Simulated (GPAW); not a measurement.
# Bands by layer and vacuum level of trilayer T-TiS2, part 2 of 2

Wanted: the bands by layer, the work function or ionisation potential, and valence spectra of trilayer T-TiS2.

GPAW 26.7.0; DFT, PBEsol, PAW datasets of GPAW, plane waves, scalar-relativistic.

So far, work function, upper face (eV): step 2 (relaxing the atoms) 5.83.

## (3) Layer-resolved bands, DOS and potential

This is the main run. States are solved along the surface zone's path and weighed by where they lie along the normal, since photoemission sees the top layers.

The input, run.py:

```python
import json
import numpy as np
from ase import Atoms
from ase.parallel import paropen
from gpaw import GPAW, PW, FermiDirac, Mixer, MixerDif, setup_paths

setup_paths.insert(0, '.')
atoms = Atoms(['S', 'Ti', 'S', 'S', 'Ti', 'S', 'S', 'Ti', 'S'],
              cell=[[3.412, 0.0, 0.0], [-1.706, 2.954879, 0.0], [0.0, 0.0, 29.2375]],
              scaled_positions=[[0.333334, 0.666668, 0.742812], [-0.0, -0.0, 0.694704], [0.666666, 0.333332, 0.646754], [0.333334, 0.666668, 0.548095], [0.0, 0.0, 0.5], [0.666666, 0.333332, 0.451905], [0.333334, 0.666668, 0.353246], [0.0, 0.0, 0.305296], [0.666666, 0.333332, 0.257188]],
              pbc=(True, True, True))
params = dict(mode=PW(420),
              xc='PBEsol',
              kpts={'size': (12, 12, 1), 'gamma': True},
              occupations=FermiDirac(0.02),
              nbands=-11,
              maxiter=200,
              txt='gs.txt',
              mixer=Mixer(0.05, 8, 80))
atoms.calc = calc = GPAW(**params)
atoms.get_potential_energy()
ef = calc.get_fermi_level()
nk, ns = len(calc.get_ibz_k_points()), calc.get_number_of_spins()
out = dict(free=atoms.get_potential_energy(force_consistent=True), ef=ef, nel=calc.get_number_of_electrons(), cell=atoms.cell[:], frac=atoms.get_scaled_positions(wrap=False),
           eig=[[calc.get_eigenvalues(k, s) for k in range(nk)] for s in range(ns)], forces=atoms.get_forces(apply_constraint=False))
out['v'] = calc.get_electrostatic_potential().mean(axis=(0, 1))
out['site_potential'] = calc.get_atomic_electrostatic_potentials()
dos = calc.dos(shift_fermi_level=False)
e = ef + np.arange(-30, 12, 0.05)
out['e'], out['dos'] = e - ef, dos.raw_dos(e, width=0.12)
kpts = [[0.333333, 0.333333, 0.0], [0.316667, 0.316667, 0.0], [0.3, 0.3, 0.0], [0.283333, 0.283333, 0.0], ..., [0.35, 0.3, 0.0]]  # list cut here
bands = calc.fixed_density(kpts=kpts, symmetry='off', txt='bands.txt', convergence={'bands': -2})
out['band_e'] = [[bands.get_eigenvalues(k, s) for k in range(len(kpts))] for s in range(ns)]
bands.write('bands.gpw', mode='all')
with paropen('out.json', 'w') as f:
    json.dump(out, f, default=lambda a: a.tolist())
```

Started as:

```bash
$ gpaw-setup -f PBEsol S > setup.log
$ gpaw-setup -f PBEsol Ti > setup.log
$ OMP_NUM_THREADS=1 mpirun -n 4 gpaw python run.py > run.log
```

Numbers of over 12 decimals in the logs are rounded to 6 here.

The program printed:

```text
__  _  _
 | _ |_)|_||  |
 |__||  | ||/\| - 26.7.0

units:  Angstrom and eV
cores:  4
OpenMP: True

Versions:

Paths:

Git-hashes:

OMP_NUM_THREADS: 1

Environment variables:
  GPAW_CPUPY:          False
  GPAW_DEBUG:          False
  GPAW_MPI_BACKEND:    cgpaw
  GPAW_MPI_OPTIONS:    None
  GPAW_NO_C_EXTENSION: False
  GPAW_NO_GPU_MPI:     False
  GPAW_TRACE:          False
  GPAW_USE_GPUS:       False

Input parameters:
  mode=PW(ecut=420.0),
  kpts=MonkhorstPack(size=(12, 12, 1), gamma=True),
  maxiter=200,
  mixer=Pulay(name='pulay', nmaxold=8, beta=0.05, weight=80, sigma=0.015, g_ss=None),
  nbands=-11,
  occupations=Occupations(name='fermi-dirac', width=0.02, fixmagmom=False),
  xc=XC(name='PBEsol')

Diagonalizing LCAO Hamiltonian
Converting LCAO to pw mode

         S

       Ti
            S

         S

       Ti
            S

         S

       Ti
            S

Atoms  # Å, Bohr magnetons
|   | symbol |        x |        y |         z |    initial magnetic moments |
|---|--------|----------|----------|-----------|-----------------------------|
| 0 |      S | 0.000000 | 1.969923 | 21.717966 | ( 0.0000,  0.0000,  0.0000) |
| 1 |     Ti | 0.000000 | 0.000000 | 20.311408 | ( 0.0000,  0.0000,  0.0000) |
| 2 |      S | 1.706000 | 0.984956 | 18.909470 | ( 0.0000,  0.0000,  0.0000) |
| 3 |      S | 0.000000 | 1.969923 | 16.024928 | ( 0.0000,  0.0000,  0.0000) |
| 4 |     Ti | 0.000000 | 0.000000 | 14.618750 | ( 0.0000,  0.0000,  0.0000) |
| 5 |      S | 1.706000 | 0.984956 | 13.212572 | ( 0.0000,  0.0000,  0.0000) |
| 6 |      S | 0.000000 | 1.969923 | 10.328030 | ( 0.0000,  0.0000,  0.0000) |
| 7 |     Ti | 0.000000 | 0.000000 |  8.926092 | ( 0.0000,  0.0000,  0.0000) |
| 8 |      S | 1.706000 | 0.984956 |  7.519534 | ( 0.0000,  0.0000,  0.0000) |

Unit cell  # Å
| periodic |         x |        y |         z |   lengths |     angles |
|----------|-----------|----------|-----------|-----------|------------|
|      yes |  3.412000 | 0.000000 |  0.000000 |  3.412000 |  90.000000 |
|      yes | -1.706000 | 2.954879 |  0.000000 |  3.412000 |  90.000000 |
|      yes |  0.000000 | 0.000000 | 29.237500 | 29.237500 | 119.999997 |

Number of symmetries: 4
Symmetry operations  # r_c * U_cc + t_c -> r_c
|   | kind |            matrix            |
|---|------|------------------------------|
| 0 |  E   |  1, 0, 0,  0, 1, 0,  0, 0, 1 |
| 1 |  C2  |  1, 0, 0, -1,-1, 0,  0, 0,-1 |
| 2 |  σ   | -1, 0, 0,  1, 1, 0,  0, 0, 1 |
| 3 |  i   | -1, 0, 0,  0,-1, 0,  0, 0,-1 |

BZ-sampling:
  Number of BZ points: 144
  Number of IBZ points: 43

  Monkhorst-Pack size: [12, 12, 1]
  Monkhorst-Pack shift: [0.041667, 0.041667, 0.0]

K-points  # in reciprocal-cell coordinates
|     |                                coordinates |     weight |
|-----|--------------------------------------------|------------|
|   0 | ( -0.00000000,  -0.00000000,   0.00000000) | 0.00694444 |
|   1 | ( -0.00000000,   0.08333333,   0.00000000) | 0.01388889 |
|   2 | ( -0.00000000,   0.16666667,   0.00000000) | 0.01388889 |
|   3 | ( -0.00000000,   0.25000000,   0.00000000) | 0.01388889 |
|   4 | ( -0.00000000,   0.33333333,   0.00000000) | 0.01388889 |
|   5 | ( -0.00000000,   0.41666667,   0.00000000) | 0.01388889 |
|   6 | ( -0.00000000,   0.50000000,   0.00000000) | 0.00694444 |
|   7 | (  0.08333333,  -0.00000000,   0.00000000) | 0.02777778 |
|   8 | (  0.08333333,   0.08333333,   0.00000000) | 0.02777778 |
|   9 | (  0.08333333,   0.16666667,   0.00000000) | 0.02777778 |
| ... |                                            |            |
|  42 | (  0.50000000,   0.50000000,   0.00000000) | 0.01388889 |

Plane wave coefficients: 5794
Cutoff: 420.0 eV

Spin-components: 1 (collinear spins)
Bands:           47
Projectors:      48
Spin-degeneracy: 2
Datatype:        complex128

  Storage: CPU
  Wave functions: 185_899_664 bytes (46_474_916 per core)
  Projectors: 114_704_048 bytes (28_676_012 per core)

Parallelization:
  kpt:    4
  domain: 1
  band:   1

Density:
  Valence electrons: 72.0
  Components: 1
  Grid points: [ 18  18 140]
  Charge: 0.0  # |e|

Potential:
  Grid points: [ 18  18 140]

species:
  S:
    name:    Sulfur
    Z:       16.0
    valence: 6
    core:    10
    charge:  0.0  # [|e|]
    compensation charges:
      type: gauss
      rc: 0.24  # [Å]
      lmax: 2
    cutoffs:
      filter: 1.77  # [Å]
      core: 1.66  # [Å]
    projectors
    | kind |    occ | energy [eV] | rcut [Å] |
    |------|--------|-------------|----------|
    |   3s |  2.000 |     -17.192 |    0.974 |
    |   3p |  4.000 |      -6.978 |    0.979 |
    |    s |        |      10.020 |    0.974 |
    |    p |        |      20.234 |    0.979 |
    |    d |        |       0.000 |    0.900 |

    Using partial waves for S as LCAO basis

  Ti:
    name:    Titanium
    Z:       22.0
    valence: 12
    core:    10
    charge:  0.0  # [|e|]
    compensation charges:
      type: gauss
      rc: 0.38  # [Å]
      lmax: 2
    cutoffs:
      filter: 2.23  # [Å]
      core: 1.02  # [Å]
    projectors
    | kind |    occ | energy [eV] | rcut [Å] |
    |------|--------|-------------|----------|
    |   3s |  2.000 |     -62.441 |    1.270 |
    |   4s |  2.000 |      -4.477 |    1.270 |
    |   3p |  6.000 |     -38.776 |    1.058 |
    |   4p |  0.000 |      -1.449 |    1.058 |
    |   3d |  2.000 |      -4.275 |    1.058 |
    |    d |        |      22.937 |    1.058 |

    Using partial waves for Ti as LCAO basis

Reference energy: -134634.438922  # eV

eigensolver:
  PPCG
  Converge bands: occupied
  niter=2

density mixing:
  Pulay-Mixer
  Linear mixing parameters: 0.05
  Old densities: 8
  Fourier metric: weight=80, sigma=0.015

occupation numbers:
  Fermi-Dirac:
    width: 0.0200  # eV

poisson solver:
  ecut: 3360.0  # eV

xc functional:
  name: PBEsol with 2 nearest neighbor stencil

Initialization done in: 3.273 s

convergence criteria:
- Maximum [total energy] change in last 3 cyles: 0.0005 eV / valence electron
- Maximum integral of absolute [dens]ity change: 0.0001 electrons / valence electron
- Maximum integral of absolute [eigenst]ate change: 4e-08 eV^2 / valence electron
maximum number of iterations: 200

SCF iterations
|iter     |     time |      energy | eigst |  dens |
|---------|----------|-------------|-------|-------|
|iter:   1|       0s |  -61.761880 | +0.15 |       |
|iter:   2|       7s |  -61.137357 | -1.10 | -1.04 |
|iter:   3|      14s |  -59.993828 | -0.90 | -1.13 |
|iter:   4|      20s |  -59.615772 | -1.24 | -1.30 |
|iter:   5|      27s |  -59.534020 | -1.43 | -1.47 |
|iter:   6|      34s |  -59.513142 | -2.19 | -1.62 |
|iter:   7|      41s |  -59.496575 | -2.46 | -1.74 |
|iter:   8|      48s |  -59.503264c| -3.00 | -2.04 |
|iter:   9|      54s |  -59.494808c| -2.32 | -2.10 |
|iter:  10|      61s |  -59.493153c| -3.89 | -2.50 |
|iter:  11|      68s |  -59.492656c| -3.25 | -2.61 |
|iter:  12|      75s |  -59.491664c| -4.26 | -2.73 |
|iter:  13|      82s |  -59.492073c| -3.59 | -2.90 |
|iter:  14|      88s |  -59.491525c| -4.14 | -2.87 |
|iter:  15|      95s |  -59.491563c| -4.36 | -3.18 |
|iter:  16|     102s |  -59.491507c| -4.71 | -3.20 |
|iter:  17|     109s |  -59.491496c| -5.90 | -3.59 |
|iter:  18|     115s |  -59.491497c| -6.25 | -3.97 |
|iter:  19|     122s |  -59.491498c| -6.61 | -3.95 |
|iter:  20|     129s |  -59.491498c| -7.25 | -4.11c|
|iter:  21|     136s |  -59.491498c| -7.30 | -4.23c|
|iter:  22|     142s |  -59.491498c| -7.41c| -4.24c|

Converged in 22 steps
SCF loop duration: 149.121 s (6.778 s/step)
Energy contributions relative to reference atoms: (reference = -134634.438922)

Energy contributions:
  Kinetic:          52.441142
  Coulomb:         -60.802389
  Zero:              0.513932
  External:          0.000000
  Xc:              -51.643207
  Entropy:          -0.001952
  Spinorbit:         0.000000
  ----------------------------
  Free energy:     -59.492473
  Extrapolated:    -59.491498

dipole moment: (-16.420390, -28.440953, 0.000018)  # |e|*Ang

Fermi level: 0.946
Eigenvalues  # (at kpt = [-0.000, -0.000, 0.000])
| band index |      eig [eV] | occ [0-2] |
|------------|---------------|-----------|
|          0 |       -56.462 |     2.000 |
|        ... |               |           |
|         24 |        -1.881 |     2.000 |
|         25 |        -1.861 |     2.000 |
|         26 |        -1.861 |     2.000 |
|         27 |        -1.120 |     2.000 |
|         28 |        -0.325 |     2.000 |
|         29 |         0.498 |     2.000 |
|         30 |         0.883 |     1.919 |
|         31 |         0.883 |     1.919 |
|         32 |         0.948 |     0.957 |
|         33 |         0.948 |     0.957 |
|         34 |         1.000 |     0.126 |
|         35 |         1.000 |     0.126 |
|         36 |         1.375 |     0.000 |
|         37 |         1.375 |     0.000 |
|         38 |         1.378 |     0.000 |
|         39 |         1.378 |     0.000 |
|        ... |               |           |
|         46 |         4.542 |     0.000 |

No gap
No difference between direct/indirect transitions

Forces  # eV/Ang
|       x |        y |        z |
|---------|----------|----------|
| 0.00000 |  0.00000 | -0.02844 |  # S    0
| 0.00000 | -0.00000 |  0.01504 |  # Ti   1
| 0.00000 |  0.00000 | -0.00703 |  # S    2
| 0.00000 | -0.00000 | -0.01745 |  # S    3
| 0.00000 |  0.00000 |  0.00000 |  # Ti   4
| 0.00000 |  0.00000 |  0.01745 |  # S    5
| 0.00000 | -0.00000 |  0.00703 |  # S    6
| 0.00000 |  0.00000 | -0.01504 |  # Ti   7
| 0.00000 | -0.00000 |  0.02844 |  # S    8

Force computation time: 0.745  # s

timing:  # [seconds]
  Total:  291.936  # ━━━━━━━━━━━━━━━━━━━━━━━━━━━━━━━━━━━━━━━━━━━━━━━━━━━━━━━━
  Init:     2.844  # ╸
  SCF:    149.121  # ━━━━━━━━━━━━━━━━━━━━━━━━━━━━╸
  Forces:   0.745  #

Max RSS: 419.371  # MiB
```

It took 4.9 min on 4 MPI ranks of Arm Neoverse V1, shared host.

This step gave:

```
free energy               : -59.4925 eV
Fermi energy              : 0.9461 eV
work function, upper face : 5.840 eV
work function, lower face : 5.840 eV
DOS at the Fermi level    : 1.23 states/eV/cell
```

A(k,E), total over k along the path and E. Zero: Fermi level.

Values in eV⁻¹, 12 rows by 16 columns, each cell a mean:
```
5.8 5.8 5.2 4.9 5.4 5.3 3.8 4.6 5.2 3.9 3.0 2.9 2.9 3.1 4.5 5.7
0.7 0.9 1.5 2.3 2.7 4.3 8.2 5.9 3.6 3.4 3.1 2.7 2.5 3.1 1.8 0.8
0.3 0.3 0.4 0.9 2.0 4.9 6.4 6.4 3.2 1.8 1.2 1.4 1.6 0.7 0.3 0.3
0.4 0.6 2.2 3.2 4.9 4.8 1.8 2.9 5.3 5.3 4.7 3.6 3.2 1.4 0.5 0.4
3.5 4.0 2.8 3.9 3.8 1.7 1.7 1.6 2.7 1.7 2.7 3.7 3.7 5.3 4.2 3.4
6.8 6.4 7.2 5.1 4.1 4.5 6.0 5.3 4.0 5.6 4.8 5.7 6.7 6.9 6.9 6.9
2.5 4.0 3.4 4.8 3.9 2.9 1.3 2.0 3.6 3.9 3.9 2.5 1.9 1.9 3.4 2.6
7.8 5.7 5.7 4.0 2.7 1.9 1.6 1.8 2.2 3.5 4.3 3.1 2.9 3.0 3.7 7.5
1.2 1.5 0.8 0.6 1.0 1.6 1.8 1.7 1.3 0.8 1.4 3.1 2.8 3.1 3.2 1.4
0.2 0.2 0.2 0.2 0.2 0.2 0.3 0.3 0.2 0.2 0.2 0.5 1.0 0.7 0.3 0.2
0.1 0.1 0.1 0.1 0.1 0.1 0.1 0.1 0.1 0.1 0.1 0.1 0.2 0.1 0.1 0.1
0.1 0.1 0.1 0.1 0.1 0.1 0.1 0.1 0.1 0.1 0.1 0.1 0.1 0.1 0.1 0.1
```
Columns: k along the path (Å⁻¹) from 0 to 2.90; rows upwards: E (eV) from -7.7 to 1.52.

A(k,E), top over k along the path and E. Zero: Fermi level.

Ten even steps from '0' (0.01 eV⁻¹) to '9' (2.53 eV⁻¹), each cell a mean:
```
776655554433233465544555555567
444555445664346521111111113444
000112223358995444321111133100
000000000114841111233333310000
000000001146465211000011000000
000000122452114543210000000000
000013224432223435543222100000
001231133311111321244444431100
334212323101110121012222354433
865455432112221234323333335578
345664343457776434434566677543
113333422331113322332211112311
232124554210001244443211111232
854454332111111123333222233358
344321111222112211122111111243
000000000111111100001321123210
000000000000000000000022220000
000000000000000000000000000000
000000000000000000000000000000
000000000000000000000000000000
000000000000000000000000000000
000000000000000000000000000000
```
Columns: k along the path (Å⁻¹) from 0 to 2.90; rows upwards: E (eV) from -7.7 to 1.52.

A(k,E), middle over k along the path and E. Zero: Fermi level.

Ten even steps from '0' (0.01 eV⁻¹) to '9' (3.21 eV⁻¹), each cell a mean:
```
665544455433333465544444444466
444444445774346521110000013444
000112222359996444322111233100
000000000114952111233333310000
000000012259686321100111000000
000000222462125543211000000000
000013325531012446544333200000
001332244421012421344455532100
345312434111211131112221254443
864566542222222245434444445678
455665454568886545655577888544
124532444431113443322221113421
243124433210001233443222211243
854465321111111112243222223358
566643222100000122333222222365
011100001111111110002421124310
000000000001110000000134321000
000000000000000000000000000000
000000000000000000000000000000
000000000000000000000000000000
000000000000000000000000000000
000000000000000000000000000000
```
Columns: k along the path (Å⁻¹) from 0 to 2.90; rows upwards: E (eV) from -7.7 to 1.52.

Peaks of A(k,E) at the labelled points: for each region the eleven nearest the zero at most, each over 6 % of that point's highest, and the highest may be left out; weight and spread sum the levels within three half widths or 0.3 eV, so near peaks share levels. Peaks of the spectral function, the first 40 of 65 rows:

```csv
point,weight on,E (eV),A (1/eV),weight near the peak,rms spread of levels (eV)
K,total,-4.26,12.95,9,0.138
K,total,-2.42,11.16,8,0.14
K,total,1.1,7.409,5,0.206
K,total,1.6,10.24,6,0.091
K,top,-4.18,2.806,1.761,0.118
K,top,-2.4,2.481,1.713,0.138
K,top,1.1,2.041,1.241,0.2
K,middle,-4.3,4.001,2.831,0.153
K,middle,-2.86,1.528,1.727,0.175
K,middle,-2.5,3.015,2.584,0.223
K,middle,1.12,2.472,1.908,0.203
K,middle,1.54,2.908,2.734,0.256
Γ,total,-5.2,2.439,1,0
Γ,total,-4.72,2.567,1,0
Γ,total,-4.14,2.51,1,0
Γ,total,-2.82,12.86,6,0.013
Γ,total,-2.08,2.836,1,0
Γ,total,-1.26,2.682,1,0
Γ,total,0,13.34,11,0.272
Γ,total,0.44,14.4,10,0.201
Γ,total,1,4.058,2,0.13
Γ,total,1.26,4.065,3,0.188
Γ,top,-5.18,0.384,0.138,0
Γ,top,-4.72,0.771,0.323,0
Γ,top,-4.14,0.584,0.229,0
Γ,top,-2.82,2.977,1.389,0.011
Γ,top,-2.08,0.574,0.192,0
Γ,top,-1.28,0.736,0.292,0
Γ,top,0.02,2.626,2.759,0.211
Γ,top,0.42,3.878,2.524,0.195
Γ,top,1,0.949,0.505,0.129
Γ,top,1.24,0.951,0.608,0.167
Γ,middle,-5.2,0.92,0.411,0
Γ,middle,-4.14,0.886,0.376,0
Γ,middle,-2.82,4.214,1.974,0.015
Γ,middle,-2.08,0.87,0.307,0
Γ,middle,-1.26,0.325,0.065,0
Γ,middle,0,4.075,2.514,0.217
Γ,middle,0.44,4.743,2.838,0.18
Γ,middle,0.98,1.208,0.372,0.096
```

The planar mean, electrostatic potential oscillates, so the rows of the table below give means over windows of 1 Å about each position, cut where the curve ends. Its maxima inside the range that stand out by 2 % of the span (Å: eV): 8.1: -5.63, 9.6: -5.73, 11.8: 4.98, 13.9: -5.57, 15.3: -5.57, 17.4: 4.98, 19.6: -5.73, 21.1: -5.63. Its minima: 7.5: -15.8, 8.9: -14.2, 10.3: -15.8, 13.3: -15.7, 14.6: -14.3, 16.0: -15.7, 18.9: -15.8, 20.4: -14.2, 21.7: -15.8.

From the Fermi level. Planar mean, electrostatic potential against z; means over each step:

```csv
z (Å),"planar mean, electrostatic potential (eV)"
0,5.84
1,5.84
2,5.84
3,5.84
4,5.84
5,5.82
6,5.30
7,-3.96
8,-9.24
9,-11.4
10,-10.3
11,-1.21
12,4.11
13,-9.14
14,-8.42
15,-9.72
16,-10.9
17,2.75
18,2.10
19,-11.1
20,-10.2
21,-8.30
22,-8.19
23,4.68
24,5.79
25,5.84
26,5.84
27,5.84
28,5.84
29,5.84
```

The DOS has structure finer than the step of the table below, so its rows give means over 0.5 eV, whole bins alone (the curve runs from -14.9 to 2.45 eV). Peaks (eV: height): -11.95: 20.2, -4.35: 10.6, -2.75: 24.9, -1.45: 9.59, 0.75: 8.93, 1.55: 19.6.

Table of DOS by E, zero at the Fermi level; means over each step:

```csv
E (eV),DOS (states/eV/cell)
-14.5,0
-14.0,0.0381
-13.5,1.32
-13.0,2.31
-12.5,4.73
-12.0,14.9
-11.5,0.734
-11.0,0
-10.5,0
-10.0,0
-9.5,0
-9.0,0
-8.5,0
-8.0,0
-7.5,0
-7.0,0
-6.5,0
-6.0,0
-5.5,0.552
-5.0,3.82
-4.5,8.26
-4.0,8.14
-3.5,5.46
-3.0,12.7
-2.5,11.5
-2.0,6.93
-1.5,8.25
-1.0,4.26
-0.5,1.88
0.0,1.50
0.5,6.99
1.0,5.86
1.5,14.9
2.0,6.95
```

Electrostatic potential energy averaged over the atom's compensation charge by atom:

```csv
atom,electrostatic potential energy averaged over the atom's compensation charge (eV)
S1,-186
Ti2,-80
S3,-186
S4,-186
Ti5,-80
S6,-186
S7,-186
Ti8,-80
S9,-186
```

States with weight above 0.08 nearest the zero at K of the zone, within the window kept, -5.4 to 1.6 eV (levels that the program groups as degenerate share a row):

```csv
E (eV),"weight, total","weight, top","weight, middle"
-2.90,1.00,0.17,0.44
-2.65,1.00,0.27,0.02
-2.56,2.00,0.32,0.80
-2.44,1.00,0.12,0.47
-2.39,2.00,0.64,0.08
-2.24,2.00,0.38,0.77
1.08,1.00,0.36,0.13
1.09,1.00,0.42,0.00
1.11,1.00,0.05,0.87
1.51,2.00,0.41,0.91
```

States with weight above 0.08 nearest the zero at Γ of the zone, within the window kept, -5.4 to 1.6 eV (levels that the program groups as degenerate share a row):

```csv
E (eV),"weight, total","weight, top","weight, middle"
-1.27,1.00,0.29,0.07
-0.45,1.00,0.17,0.39
-0.06,2.00,0.23,1.07
0.00,2.00,0.54,0.00
0.05,2.00,0.31,0.84
0.43,2.00,0.75,0.20
0.43,2.00,0.84,0.00
0.45,2.00,0.08,1.79
1.00,1.00,0.23,0.31
1.26,1.00,0.28,0.06
```

States with weight above 0.08 nearest the zero at M of the zone, within the window kept, -5.4 to 1.6 eV (levels that the program groups as degenerate share a row):

```csv
E (eV),"weight, total","weight, top","weight, middle"
-1.89,1.00,0.30,0.07
-1.55,1.00,0.15,0.49
-1.45,1.00,0.16,0.41
-1.44,1.00,0.29,0.00
-1.34,1.00,0.14,0.47
-0.01,1.00,0.22,0.38
0.10,1.00,0.33,0.02
0.18,1.00,0.13,0.51
1.49,2.00,0.94,0.01
1.50,1.00,0.01,0.99
```

The largest force component on a free atom is 0.028 eV/Å, so the atoms are at rest for these settings too.

## (4) Results

| Item | Value |
| --- | --- |
| work function | 5.84 eV |

The Fermi level of trilayer T-TiS2 lies 5.84 eV below the vacuum. The run has no spin polarisation and ends without a clear gap; magnetic or distorted states weren't searched for. The k-mesh is coarse for a metal, so the DOS at the Fermi level and fine peaks carry mesh artefacts. The in-plane lattice is the parent's, not this functional's own. Small or evenly spaced maxima in the DOS and spectra can be ripples of the k-mesh.

[Logs are printed without paths, hosts, clocks, repeated set-up lines and the standing remarks that a program may print on its own settings, such as how far it seeks lower states.]

[Hosts, paths, dates, database ids (printed as entryN), source tags and the programs' standing remarks are cut or masked in the printed files.]

[Maps of the electrostatic potential energy from the unnamed code leave out the sawtooth potential of an applied field or a dipole correction, so their vacuum need not be flat; work functions include it.]
